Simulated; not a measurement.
# The (100) face of bcc V (10-atom slab): surface electronic structure, part 3 of 3

Wanted: the bands by layer, the work function or ionisation potential, and valence spectra of the (100) face of bcc V (10-atom slab).

DFT, PBEsol, plane-wave PAW, default files, scalar-relativistic.

So far, work function, upper face (eV): step 2 (relaxation) 3.77.

**3. Bands by layer (continued)**

The planar mean, electrostatic potential oscillates, so the rows of the table below give means over windows of 1 Å about each position, cut where the curve ends. Its maxima inside the range that stand out by 2 % of the span (Å: eV): 9.4: -7.23, 10.8: -7.59, 12.2: -6.54, 13.8: -6.53, 15.4: -6.54, 16.8: -7.59, 18.3: -7.23. Its minima: 7.9: -10.8, 10.1: -8.49, 11.5: -8.33, 13.1: -8.26, 14.5: -8.26, 16.1: -8.33, 17.6: -8.49, 19.7: -10.8.

From the Fermi level. Planar mean, electrostatic potential against z; means over each step:

z (Å), planar mean, electrostatic potential (eV) and a bar from the least value:
```
        0        3.8 ##############################
        1        3.8 ##############################
        2        3.8 ##############################
        3        3.8 ##############################
        4        3.7 ##############################
        5        3.6 ##############################
        6        2.0 ##########################
        7       -6.3 ########
        8      -10.1 
        9       -8.0 ####
       10       -8.2 ####
       11       -7.9 #####
       12       -7.4 ######
       13       -7.9 #####
       14       -7.3 ######
       15       -7.4 ######
       16       -8.0 #####
       17       -8.0 #####
       18       -7.8 #####
       19       -8.9 ###
       20       -9.7 #
       21       -2.8 ################
       22        3.0 ############################
       23        3.7 ##############################
       24        3.8 ##############################
       25        3.8 ##############################
       26        3.8 ##############################
       27        3.8 ##############################
```

Shapes are the site's partial DOS without matrix elements, which overweights lines from ligand s bands. The intensity, V L-alpha by emission energy less the core level's binding energy, zero at the Fermi level; read off at these points:

| emission energy less the core level's binding energy (eV) | intensity, V L-alpha (% of the unpolarised maximum) |
| --- | --- |
| -8.28 | 0.283 |
| -7.97 | 0.312 |
| -7.78 | 0.334 |
| -7.47 | 0.373 |
| -7.28 | 0.402 |
| -6.97 | 0.455 |
| -6.67 | 0.521 |
| -6.47 | 0.575 |
| -6.17 | 0.679 |
| -5.88 | 0.821 |
| -5.67 | 0.948 |
| -5.38 | 1.21 |
| -5.17 | 1.44 |
| -4.88 | 1.94 |
| -4.58 | 2.73 |
| -4.38 | 3.54 |
| -4.08 | 5.57 |
| -3.77 | 9.51 |
| -3.58 | 13.9 |
| -3.27 | 23.8 |
| -3.08 | 32.2 |
| -2.77 | 45.5 |
| -2.48 | 56.3 |
| -2.27 | 60.9 |
| -1.98 | 65.6 |
| -1.68 | 73.7 |
| -1.48 | 82.3 |
| -1.18 | 94.8 |
| -0.97 | 99.3 |
| -0.88 | 100.0 |
| -0.68 | 97.7 |
| -0.38 | 84.0 |
| -0.17 | 67.7 |
| 0.03 | 48.4 |
| 0.12 | 39.0 |
| 0.42 | 17.3 |
| 0.62 | 9.55 |
| 0.93 | 4.49 |
| 1.12 | 3.15 |
| 1.43 | 2.16 |

Sums over each group's atoms; left-over states aren't shared out by site. Site centres, by row:

| group | element | shell | occupied states | centre of occupied part (eV) | centre up to the window's top (eV) |
| --- | --- | --- | --- | --- | --- |
| layer 1 | V | 4s | 0.8756 | -2.511 | -2.28 |
| layer 1 | V | 3d | 3.95 | -1.32 | -0.8679 |
| layer 2 | V | 4s | 0.7944 | -3.296 | -3.107 |
| layer 2 | V | 3d | 4.069 | -1.537 | -1.348 |
| layer 3 | V | 4s | 0.7801 | -3.34 | -3.169 |
| layer 3 | V | 3d | 3.992 | -1.486 | -1.255 |
| middle | V | 4s | 1.615 | -3.153 | -2.994 |
| middle | V | 3d | 8.029 | -1.272 | -1.09 |
| other layers | V | 4s | 4.037 | -3.104 | -2.91 |
| other layers | V | 3d | 20.04 | -1.4 | -1.129 |

Shapes are the site's partial DOS without matrix elements, which overweights lines from ligand s bands. Emission peaks, by row:

| line | energy (eV) | height (%) |
| --- | --- | --- |
| V L-alpha | -0.85 | 100 |

Recipe: projected DOS times atomic cross section and asymmetry factor (linear light, 54.7° from the polarisation), occupied states only, Fermi edge at 20 K, a Lorentzian width of 0.1 eV growing by 0.03 eV per eV of binding energy, and a resolution of 0.3 eV. Each atom is damped by exp[−depth/(λ cos θ)], θ = 60° from the normal, λ from the universal curve. Curves are cut 10 eV under the photon energy, above any shell that the free atom's threshold puts out of reach, or at the lower edge of the window: 8.3 eV at 21.2 eV, 8.3 eV at 40.8 eV, 8.3 eV at 250 eV, 8.3 eV at 1486.7 eV and 8.3 eV at 9251.7 eV. A star in tables and legends marks shells that hold the states left over by the projection (2.7 % of the filled ones), a stand-in for orbitals that the files don't project on. Matrix elements of the solid and inelastic losses aren't modelled, nor non-dipole terms, which matter above 3 keV.

How the area divides among the shells (%):

| shell | 21.2 eV | 40.8 eV | 250 eV | 1486.7 eV | 9251.7 eV |
| --- | --- | --- | --- | --- | --- |
| V 4s | 0.8 | 0.6 | 2.3 | 26.5 | 90.9 |
| V 3d | 99.1 | 99.3 | 97.5 | 72.1 | 8.0 |

Regions along c: top from 18.3 to 24.2 Å, middle from 11.8 to 15.8 Å.

States with weight above 0.08 nearest the zero at M of the zone, within the window kept, -6.5 to 0.8 eV (levels that the program groups as degenerate share a row):

| E (eV) | weight, total | weight, top | weight, middle | spin |
| --- | --- | --- | --- | --- |
| -0.93 | 2.00 | 0.62 | 0.43 | down |
| -0.93 | 2.00 | 0.62 | 0.43 | up |
| -0.85 | 2.00 | 0.79 | 0.26 | down |
| -0.85 | 2.00 | 0.79 | 0.26 | up |
| -0.62 | 2.00 | 0.45 | 0.48 | down |
| -0.62 | 2.00 | 0.45 | 0.48 | up |
| -0.02 | 2.00 | 0.30 | 0.52 | down |
| -0.02 | 2.00 | 0.30 | 0.52 | up |
| 0.81 | 2.00 | 0.23 | 0.89 | down |
| 0.81 | 2.00 | 0.23 | 0.89 | up |

States with weight above 0.08 nearest the zero at X of the zone, within the window kept, -6.5 to 0.8 eV (levels that the program groups as degenerate share a row):

| E (eV) | weight, total | weight, top | weight, middle | spin |
| --- | --- | --- | --- | --- |
| -0.60 | 2.00 | 0.39 | 0.92 | down |
| -0.60 | 2.00 | 0.39 | 0.92 | up |
| -0.42 | 2.00 | 0.27 | 1.04 | down |
| -0.42 | 2.00 | 0.27 | 1.04 | up |
| -0.05 | 2.00 | 0.38 | 0.36 | down |
| -0.05 | 2.00 | 0.38 | 0.36 | up |
| 0.21 | 2.00 | 0.45 | 0.39 | down |
| 0.21 | 2.00 | 0.45 | 0.39 | up |
| 0.57 | 2.00 | 0.24 | 0.64 | down |
| 0.57 | 2.00 | 0.24 | 0.64 | up |

The largest force component on a free atom is 0.014 eV/Å, so the atoms are at rest for these settings too. The starting moments died away, so the state found is non-magnetic. At the Fermi level the DOS is 15.59 states/eV a cell, and on the broadened curves V 3d holds 86 % of the total there.

**4. Outcome**

- work function: 3.77 eV
- V 3d centre of the filled part above −10 eV, from the plotted curve, middle: -1.24 eV
- V 3d centre of the filled part above −10 eV, from the plotted curve, layer 1: -1.29 eV
- V 3d centre of the filled part above −10 eV, from the plotted curve, layer 3: -1.46 eV

What this shows: The Fermi level of the (100) face of bcc V (10-atom slab) lies 3.77 eV below the vacuum. Only the strongest levels a point were stored, too few to count surface states. In the main run, from 1486.7 eV towards hard X-rays the V 4s share grows by 64 points, as its cross section falls more slowly with photon energy than those of the shells it gains on. Small or evenly spaced maxima in the DOS and spectra can be ripples of the k-mesh or the slab's few quantum-well levels. The slab's own atoms span 12.8 Å, so bulk bands appear as a few quantum-well levels, and states of the two faces can mix.

Measured cost of the runs behind these results (PBEsol, spin-polarised, V, 10 atoms, cutoff 420 eV), all on 4 threads of Arm Neoverse V1, shared host:

| run | k-mesh | wall time |
| --- | --- | --- |
| relaxation of atoms | 10×10×1 | 2.9 min |
| SCF, states at listed k-points, fields at the nuclei and DOS | 12×12×1 | 92 s |

[Logs are printed without paths, hosts, clocks, repeated set-up lines and the standing remarks that a program may print on its own settings, such as how far it seeks lower states.]

[Hosts, paths, dates, database ids (printed as entryN), source tags and the programs' standing remarks are cut or masked in the printed files.]

[Maps of the electrostatic potential energy from the program leave out the sawtooth potential of an applied field or a dipole correction, so their vacuum need not be flat; work functions include it.]
